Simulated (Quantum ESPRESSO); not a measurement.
# The valence band of KPF6 as photoemission sees it, part 4 of 14

Aim: the valence spectrum of KPF6 from He I to hard X-rays, and which orbitals make each feature.

Quantum ESPRESSO 7.5; DFT, LDA, plane waves, ultrasoft GBRV pseudopotentials, scalar-relativistic.

So far. Step 2 (The base run: self-consistent run): At this level the gap is 7.29 eV on the k-mesh of the self-consistent run, which can miss the band edges.

### 4. Projected DOS and spectra (continued)

Shapes are the site's partial DOS without matrix elements, which overweights lines from ligand s bands. Emission peaks, by row:

```tsv
line	energy (eV)	height (%)
P K-beta	-21.23	64.9
P K-beta	-5.284	100
P K-beta, E along x	-21.23	65.12
P K-beta, E along x	-5.284	100.2
P K-beta, E along y	-21.23	65.12
P K-beta, E along y	-5.284	100.2
P K-beta, E along z	-21.28	64.74
P K-beta, E along z	-5.234	100.2
P L2,3	-23.48	50.04
P L2,3	-7.984	100
F K	-7.984	7.501
F K	-5.234	32.29
F K	-3.234	58.21
F K	-1.284	100
F K, E along x	-7.984	7.463
F K, E along x	-5.234	32.06
F K, E along x	-3.234	58.06
F K, E along x	-1.284	100.1
F K, E along y	-7.984	7.465
F K, E along y	-5.234	32.06
F K, E along y	-3.234	58.06
F K, E along y	-1.284	100.1
F K, E along z	-7.984	7.573
F K, E along z	-5.284	32.8
F K, E along z	-3.184	58.74
F K, E along z	-1.234	99.91
```

The spectra weight each projected shell by its atomic cross section (Dirac–Hartree–Slater) and angular factor, for unpolarised light with the analyser at 54.7° from the beam. Broadening, on top of any smearing of the DOS itself: a Gaussian of 0.35 eV and a Lorentzian of 0.2 eV plus 0.08 times the binding energy (full widths). Curves are cut 10 eV under the photon energy, above any shell that the free atom's threshold puts out of reach, or at the lower edge of the window: 7.8 eV at 21.2 eV, 25.5 eV at 60 eV, 25.5 eV at 250 eV, 25.5 eV at 1486.7 eV and 25.5 eV at 5950 eV. Dipole terms alone, which is rough above 3 keV; no background, satellites or final-state effects.

Share of each shell in the spectrum's area (%), by photon energy:

```tsv
shell	21.2 eV	60 eV	250 eV	1486.7 eV	5950 eV
K 3s	0.0	0.6	2.3	8.3	17.6
K 3p	0.0	2.5	14.0	18.1	11.6
P 3s	0.0	0.3	0.7	2.1	3.6
F 2s	0.0	8.7	30.0	54.5	61.9
F 2p	99.5	87.1	51.7	15.8	4.6
```

Cross sections used, in Mb an electron:

```tsv
shell	21.2 eV	60 eV	250 eV	1486.7 eV	5950 eV
K 3s	-	0.22	0.051	0.0019	7.7e-5
K 3p	-	0.18	0.060	8.2e-4	9.9e-6
P 3s	0.075	0.18	0.023	7.5e-4	2.4e-5
F 2s	-	0.35	0.074	0.0014	3.0e-5
F 2p	2.0	1.1	0.039	1.3e-4	6.9e-7
```

### 5. The base run: bands

The bands are solved at chosen points on the fixed potential.

The input, bands.in:

```
&control
  calculation = 'bands'
  prefix = 'pes'
  outdir = './tmp'
  pseudo_dir = './pp'
  verbosity = 'high'
/
&system
  ibrav = 0
  nat = 8
  ntyp = 3
  ecutwfc = 40.0
  ecutrho = 200.0
  occupations = 'smearing'
  nbnd = 48
  smearing = 'fd'
  degauss = 0.00147
/
&electrons
  conv_thr = 4.8e-08
  mixing_beta = 0.5
  electron_maxstep = 120
  diago_full_acc = .true.
/
ATOMIC_SPECIES
K 39.0983 k_lda_v1.4.uspp.F.UPF
P 30.9738 p_lda_v1.5.uspp.F.UPF
F 18.9984 f_lda_v1.4.uspp.F.UPF
CELL_PARAMETERS angstrom
 2.573384399 1.485744176 4.670025813
 -2.573384399 1.485744176 4.670025813
 0.000000000 -2.971488351 4.670025813
ATOMIC_POSITIONS crystal
K 0.500000000 0.500000000 0.500000000
P 0.000000000 0.000000000 0.000000000
F 0.081337980 0.637054720 0.081337980
F 0.081337980 0.081337980 0.637054720
F 0.637054720 0.081337980 0.081337980
F 0.362945280 0.918662020 0.918662020
F 0.918662020 0.918662020 0.362945280
F 0.918662020 0.362945280 0.918662020
K_POINTS crystal
87
 0.00000000 0.00000000 0.00000000 1
 0.04166667 0.04166667 0.04166667 1
 0.08333333 0.08333333 0.08333333 1
 0.12500000 0.12500000 0.12500000 1
 0.16666667 0.16666667 0.16666667 1
 0.20833333 0.20833333 0.20833333 1
 ! [... 79 more points ...]
 0.04166667 0.00000000 0.04166667 1
 0.00000000 0.00000000 0.00000000 1
```

Command:

```bash
OMP_NUM_THREADS=1 mpirun -n 4 pw.x -nk 4 -in bands.in > bands.out
```

The log of the run:

```text
[banner, memory and clock lines left out]
Program PWSCF v.7.5 starts

          URL

     Atomic positions and unit cell read from directory:
     ./tmp/pes.save/

     Message from routine setup:
     using ibrav=0 with symmetry is DISCOURAGED, use correct ibrav instead

     G-vector sticks info

     bravais-lattice index     =            0
     lattice parameter (alat)  =      10.4601  a.u.
     unit-cell volume          =     722.9626 (a.u.)^3
     number of atoms/cell      =            8
     number of atomic types    =            3
     number of electrons       =        56.00
     number of Kohn-Sham states=           48
     kinetic-energy cutoff     =      40.0000  Ry
     charge density cutoff     =     200.0000  Ry
     Exchange-correlation=  SLA  PZ   NOGX NOGC
                           (   1   1   0   0   0   0   0)

     celldm(1)=  10.460088  celldm(2)=   0.000000  celldm(3)=   0.000000
     celldm(4)=   0.000000  celldm(5)=   0.000000  celldm(6)=   0.000000

     crystal axes: (cart. coord. in units of alat)
               a(1) = (   0.464909   0.268415   0.843690 )
               a(2) = (  -0.464909   0.268415   0.843690 )
               a(3) = (   0.000000  -0.536831   0.843690 )

     reciprocal axes: (cart. coord. in units 2 pi/alat)
               b(1) = (  1.075479  0.620928  0.395090 )
               b(2) = ( -1.075479  0.620928  0.395090 )
               b(3) = ( -0.000000 -1.241856  0.395090 )

     PseudoPot. # 1 for K  read from file:
     ./pp/k_lda_v1.4.uspp.F.UPF
     Pseudo is Ultrasoft + core correction, Zval =  9.0
     Generated by new atomic code, or converted to UPF format
     Using radial grid of  841 points,  6 beta functions with:
                l(1) =   0
                l(2) =   0
                l(3) =   1
                l(4) =   1
                l(5) =   2
                l(6) =   2
     Q(r) pseudized with  6 coefficients,  rinner =    1.500   1.500   1.500
                                                       1.500   1.500

     PseudoPot. # 2 for P  read from file:
     ./pp/p_lda_v1.5.uspp.F.UPF
     Pseudo is Ultrasoft + core correction, Zval =  5.0
     Generated by new atomic code, or converted to UPF format
     Using radial grid of  903 points,  6 beta functions with:
                l(1) =   0
                l(2) =   0
                l(3) =   1
                l(4) =   1
                l(5) =   2
                l(6) =   2
     Q(r) pseudized with  8 coefficients,  rinner =    1.300   1.300   1.300
                                                       1.300   1.300

     PseudoPot. # 3 for F  read from file:
     ./pp/f_lda_v1.4.uspp.F.UPF
     Pseudo is Ultrasoft, Zval =  7.0
     Generated by new atomic code, or converted to UPF format
     Using radial grid of  799 points,  4 beta functions with:
                l(1) =   0
                l(2) =   0
                l(3) =   1
                l(4) =   1
     Q(r) pseudized with  8 coefficients,  rinner =    0.950   0.950   0.950

     atomic species   valence    mass     pseudopotential
     K                 9.00    39.09830     K ( 1.00)
     P                 5.00    30.97380     P ( 1.00)
     F                 7.00    18.99840     F ( 1.00)

     12 Sym. Ops., with inversion, found

                                    s                        frac. trans.

      isym =  1     identity

 cryst.   s( 1) = (     1          0          0      )
                  (     0          1          0      )
                  (     0          0          1      )

 cart.    s( 1) = (  1.0000000 -0.0000000 -0.0000000 )
                  ( -0.0000000  1.0000000  0.0000000 )
                  ( -0.0000000 -0.0000000  1.0000000 )

      isym =  2     180 deg rotation - cart. axis [1,0,0]

 cryst.   s( 2) = (     0         -1          0      )
                  (    -1          0          0      )
                  (     0          0         -1      )

 cart.    s( 2) = (  1.0000000  0.0000000  0.0000000 )
                  ( -0.0000000 -1.0000000 -0.0000000 )
                  (  0.0000000  0.0000000 -1.0000000 )

      isym =  3     120 deg rotation - cryst. axis [0,0,1]

 cryst.   s( 3) = (     0          1          0      )
                  (     0          0          1      )
                  (     1          0          0      )

 cart.    s( 3) = ( -0.5000000 -0.8660254  0.0000000 )
                  (  0.8660254 -0.5000000  0.0000000 )
                  ( -0.0000000  0.0000000  1.0000000 )

      isym =  4     120 deg rotation - cryst. axis [0,0,-1]

 cryst.   s( 4) = (     0          0          1      )
                  (     1          0          0      )
                  (     0          1          0      )

 cart.    s( 4) = ( -0.5000000  0.8660254 -0.0000000 )
                  ( -0.8660254 -0.5000000  0.0000000 )
                  (  0.0000000  0.0000000  1.0000000 )

      isym =  5     180 deg rotation - cryst. axis [0,1,0]

 cryst.   s( 5) = (    -1          0          0      )
[...]
cart.    s( 5) = ( -0.5000000 -0.8660254  0.0000000 )
[...]
isym =  6     180 deg rotation - cryst. axis [1,1,0]

 cryst.   s( 6) = (     0          0         -1      )
[...]
cart.    s( 6) = ( -0.5000000  0.8660254 -0.0000000 )
[...]
isym =  7     inversion

 cryst.   s( 7) = (    -1          0          0      )
[...]
cart.    s( 7) = ( -1.0000000  0.0000000  0.0000000 )
[...]
isym =  8     inv. 180 deg rotation - cart. axis [1,0,0]

 cryst.   s( 8) = (     0          1          0      )
[...]
cart.    s( 8) = ( -1.0000000 -0.0000000 -0.0000000 )
[...]
isym =  9     inv. 120 deg rotation - cryst. axis [0,0,1]

 cryst.   s( 9) = (     0         -1          0      )
[...]
cart.    s( 9) = (  0.5000000  0.8660254 -0.0000000 )
[...]
isym = 10     inv. 120 deg rotation - cryst. axis [0,0,-1]

 cryst.   s(10) = (     0          0         -1      )
[...]
cart.    s(10) = (  0.5000000 -0.8660254  0.0000000 )
[...]
isym = 11     inv. 180 deg rotation - cryst. axis [0,1,0]

 cryst.   s(11) = (     1          0          0      )
                  (     0          0          1      )
                  (     0          1          0      )

 cart.    s(11) = (  0.5000000  0.8660254 -0.0000000 )
                  (  0.8660254 -0.5000000  0.0000000 )
                  ( -0.0000000  0.0000000  1.0000000 )

      isym = 12     inv. 180 deg rotation - cryst. axis [1,1,0]

 cryst.   s(12) = (     0          0          1      )
[...]
Dynamical RAM for     wfc (w. buffer):       2.26 MB

     Dynamical RAM for           str. fact:       1.58 MB

     Dynamical RAM for           local pot:       0.00 MB

     Dynamical RAM for          nlocal pot:       3.96 MB

     Dynamical RAM for                qrad:       3.41 MB

     Dynamical RAM for          rho,v,vnew:       4.11 MB

     Dynamical RAM for           G-vectors:       2.16 MB

     Dynamical RAM for          h,s,v(r/c):       0.42 MB

     Dynamical RAM for          <psi|beta>:       0.06 MB

     Dynamical RAM for                 psi:       4.52 MB

     Dynamical RAM for                hpsi:       4.52 MB

     Dynamical RAM for                spsi:       4.52 MB

     Dynamical RAM for      wfcinit/wfcrot:       4.58 MB

     Dynamical RAM for           addusdens:      25.67 MB

     The potential is recalculated from file :
     ./tmp/pes.save/charge-density

     Starting wfcs are   36 randomized atomic wfcs +   12 random wfcs

     Band Structure Calculation
     Davidson diagonalization with overlap

     Computing kpt #:     1  of    22 on this pool

     Computing kpt #:     2  of    22 on this pool

     Computing kpt #:     3  of    22 on this pool

     Computing kpt #:     4  of    22 on this pool

     Computing kpt #:     5  of    22 on this pool

     Computing kpt #:     6  of    22 on this pool

     Computing kpt #:     7  of    22 on this pool

     Computing kpt #:     8  of    22 on this pool

     Computing kpt #:     9  of    22 on this pool

     Computing kpt #:    10  of    22 on this pool

     Computing kpt #:    11  of    22 on this pool

     Computing kpt #:    12  of    22 on this pool

     Computing kpt #:    13  of    22 on this pool

     Computing kpt #:    14  of    22 on this pool

     Computing kpt #:    15  of    22 on this pool

     Computing kpt #:    16  of    22 on this pool

     Computing kpt #:    17  of    22 on this pool

     Computing kpt #:    18  of    22 on this pool

     Computing kpt #:    19  of    22 on this pool

     Computing kpt #:    20  of    22 on this pool

     Computing kpt #:    21  of    22 on this pool

     Computing kpt #:    22  of    22 on this pool

     ethr =  8.57E-11,  avg # of iterations = 63.4

     End of band structure calculation

          k = 0.0000 0.0000 0.0000 (  3131 PWs)   bands (ev):

   -24.9375 -23.2565 -21.0246 -20.9354 -20.9354 -20.0609 -20.0609  -8.6301
    -8.6301  -8.6152  -8.1635  -5.3154  -4.8603  -4.8603  -3.4785  -3.3696
    -3.3696  -2.4698  -2.4698  -1.0368  -1.0368  -0.8319  -0.7994  -0.6859
    -0.6859   0.0508   0.0508   0.1472   7.5345  10.3473  12.1512  12.2495
    12.2495  12.9293  12.9293  12.9433  13.6871  14.1396  14.1396  15.6256
    16.4636  16.4636  17.1119  17.9833  18.1025  18.1025  18.5569  18.5569

          k = 0.0000-0.0000 0.0494 (  3116 PWs)   bands (ev):

   -24.9373 -23.2561 -21.0258 -20.9364 -20.9364 -20.0597 -20.0597  -8.6302
    -8.6302  -8.6171  -8.1571  -5.3152  -4.8660  -4.8660  -3.4748  -3.3676
    -3.3676  -2.4642  -2.4642  -1.0394  -1.0394  -0.8310  -0.8135  -0.6866
    -0.6866   0.0544   0.0544   0.1461   7.5544  10.3470  12.1098  12.2428
    12.2428  12.9279  12.9279  12.9696  13.6698  14.1508  14.1508  15.6185
    16.4564  16.4564  17.1298  17.9776  18.0974  18.0974  18.5434  18.5434

          k =-0.0000 0.0000 0.0988 (  3110 PWs)   bands (ev):

   -24.9367 -23.2550 -21.0293 -20.9393 -20.9393 -20.0560 -20.0560  -8.6306
    -8.6306  -8.6234  -8.1387  -5.3145  -4.8825  -4.8825  -3.4641  -3.3619
    -3.3619  -2.4479  -2.4479  -1.0473  -1.0473  -0.8549  -0.8281  -0.6885
    -0.6885   0.0647   0.0647   0.1428   7.6133  10.3466  12.0025  12.2228
[...]
k =-0.0000 0.0000 0.1482 (  3075 PWs)   bands (ev):

[...]
k =-0.0000-0.0000 0.1975 (  3078 PWs)   bands (ev):

[...]
k =-0.0000 0.0000 0.2469 (  3078 PWs)   bands (ev):

[...]
k =-0.0000 0.0000 0.2963 (  3090 PWs)   bands (ev):

[...]
k =-0.0000 0.0000 0.3457 (  3069 PWs)   bands (ev):

[...]
k = 0.0000-0.0000 0.3951 (  3075 PWs)   bands (ev):

[...]
k =-0.0000 0.0000 0.4445 (  3054 PWs)   bands (ev):

[...]
k =-0.0000 0.0000 0.4939 (  3063 PWs)   bands (ev):

[...]
k = 0.0000 0.0000 0.5432 (  3063 PWs)   bands (ev):

[...]
k =-0.0000 0.0000 0.5926 (  3054 PWs)   bands (ev):

[...]
k = 0.0477 0.0000 0.5926 (  3050 PWs)   bands (ev):

[...]
k = 0.0953 0.0000 0.5926 (  3052 PWs)   bands (ev):

[...]
k = 0.1430 0.0000 0.5926 (  3058 PWs)   bands (ev):

[...]
k = 0.1906 0.0000 0.5926 (  3064 PWs)   bands (ev):

[...]
k = 0.2383 0.0000 0.5926 (  3070 PWs)   bands (ev):

[...]
k = 0.2859 0.0000 0.5926 (  3074 PWs)   bands (ev):

[...]
k = 0.3336 0.0000 0.5926 (  3076 PWs)   bands (ev):

[...]
k = 0.3812 0.0000 0.5926 (  3082 PWs)   bands (ev):

[...]
k = 0.4289 0.0000 0.5926 (  3082 PWs)   bands (ev):

[...]
k = 0.4765 0.0000 0.5926 (  3082 PWs)   bands (ev):

[...]
k = 0.5242 0.0000 0.5926 (  3086 PWs)   bands (ev):

[...]
k = 0.5718 0.0000 0.5926 (  3084 PWs)   bands (ev):

[...]
k = 0.7896-0.1257 0.1975 (  3084 PWs)   bands (ev):

[...]
k = 0.7686-0.0893 0.1975 (  3084 PWs)   bands (ev):

[...]
k = 0.7476-0.0530 0.1975 (  3086 PWs)   bands (ev):

[...]
k = 0.7266-0.0167 0.1975 (  3078 PWs)   bands (ev):

[...]
k = 0.7056 0.0197 0.1975 (  3076 PWs)   bands (ev):

[...]
k = 0.6846 0.0560 0.1975 (  3084 PWs)   bands (ev):

[...]
k = 0.0896 0.0517 0.0329 (  3093 PWs)   bands (ev):

[...]
k = 0.0448 0.0259 0.0165 (  3109 PWs)   bands (ev):

[...]
k = 0.0000 0.0000 0.0000 (  3131 PWs)   bands (ev):

[...]
k = 0.0658 0.0000-0.0000 (  3099 PWs)   bands (ev):

[...]
k = 0.1316 0.0000 0.0000 (  3101 PWs)   bands (ev):

[...]
k = 0.1974 0.0000 0.0000 (  3097 PWs)   bands (ev):

[...]
k = 0.2632-0.0000-0.0000 (  3098 PWs)   bands (ev):

[...]
k = 0.3290 0.0000 0.0000 (  3102 PWs)   bands (ev):

[...]
k = 0.3948 0.0000 0.0000 (  3090 PWs)   bands (ev):

[...]
k = 0.4606-0.0000-0.0000 (  3090 PWs)   bands (ev):

[...]
k = 0.5264 0.0000-0.0000 (  3090 PWs)   bands (ev):

[...]
k = 0.5922 0.0000-0.0000 (  3088 PWs)   bands (ev):

[...]
k = 0.6580-0.0000-0.0000 (  3084 PWs)   bands (ev):

[...]
k = 0.7238-0.0000 0.0000 (  3086 PWs)   bands (ev):

[...]
12.1993  12.2850  12.4053  13.1001  13.7217  13.9051  14.7819  14.9674
    15.4300  16.9587  17.4264  17.8697  18.2416  18.5520  18.6666  19.9838

          k = 0.7896 0.0000 0.0000 (  3098 PWs)   bands (ev):

   -24.9203 -23.1956 -21.0515 -21.0248 -20.9780 -20.0897 -20.0271  -8.6528
    -8.6482  -8.6008  -7.6355  -5.1100  -5.0591  -4.7898  -3.2959  -3.1075
    -3.0547  -2.6015  -2.3959  -1.3206  -1.2917  -1.2274  -1.1194  -0.9993
    -0.8580  -0.1778  -0.1136   0.1055   9.8828  10.9101  11.4705  11.6164
    12.1745  12.2913  12.4659  13.0054  13.7009  13.7823  14.7870  15.0633
    15.5013  16.9393  17.4904  17.7678  18.2524  18.5697  18.6427  19.7105

          k = 0.6807-0.0628 0.3951 (  3098 PWs)   bands (ev):

[... further rows ...]
```

Wall time 1.8 min (4 MPI ranks of Intel Xeon Platinum 8375C at 2.90GHz (Ice Lake), shared host); 7 min of CPU time.

Numbers from this step:

| Item | Value |
| --- | --- |
| gap on the path | 7.288 eV |
| least direct gap on the path | 7.387 eV |
| valence top on path | 3.00e-4 eV |

The electronic bands at the labelled points (eV, zero at the valence-band maximum; v1 is the highest filled band, c1 the lowest empty one):

```tsv
point	v4	v3	v2	v1
Γ	-0.93	-0.20	-0.20	-0.10
halfway	-0.95	-0.13	-0.10	-0.10
T	-0.96	-0.17	0.00	0.00
halfway	-1.03	-0.28	-0.13	-0.03
H2	-1.16	-0.42	-0.30	-0.13
jump to H0	-1.16	-0.42	-0.30	-0.13
halfway	-1.10	-0.42	-0.26	-0.25
L	-0.93	-0.43	-0.32	-0.16
halfway	-0.95	-0.28	-0.27	-0.16
Γ	-0.93	-0.20	-0.20	-0.10
halfway	-1.04	-0.36	-0.23	-0.21
S0	-1.10	-0.42	-0.36	-0.14
jump to S2	-1.10	-0.42	-0.36	-0.14
halfway	-1.06	-0.43	-0.41	-0.06
F	-0.96	-0.43	-0.43	-0.02
halfway	-0.96	-0.31	-0.26	-0.10
Γ	-0.93	-0.20	-0.20	-0.10
```

At this level the gap is 7.29 eV on the path.

(Continued in part 5 of 14.)

[Logs are printed without paths, hosts, clocks, repeated set-up lines and the standing remarks that a program may print on its own settings, such as how far it seeks lower states.]

[Hosts, paths, dates, database ids (printed as entryN), source tags and the programs' standing remarks are cut or masked in the printed files.]

[Maps of the electrostatic potential energy from the unnamed code leave out the sawtooth potential of an applied field or a dipole correction, so their vacuum need not be flat; work functions include it.]

[Peak lists hold at most the 14 tallest peaks of each spectrum; further lines can be left out.]
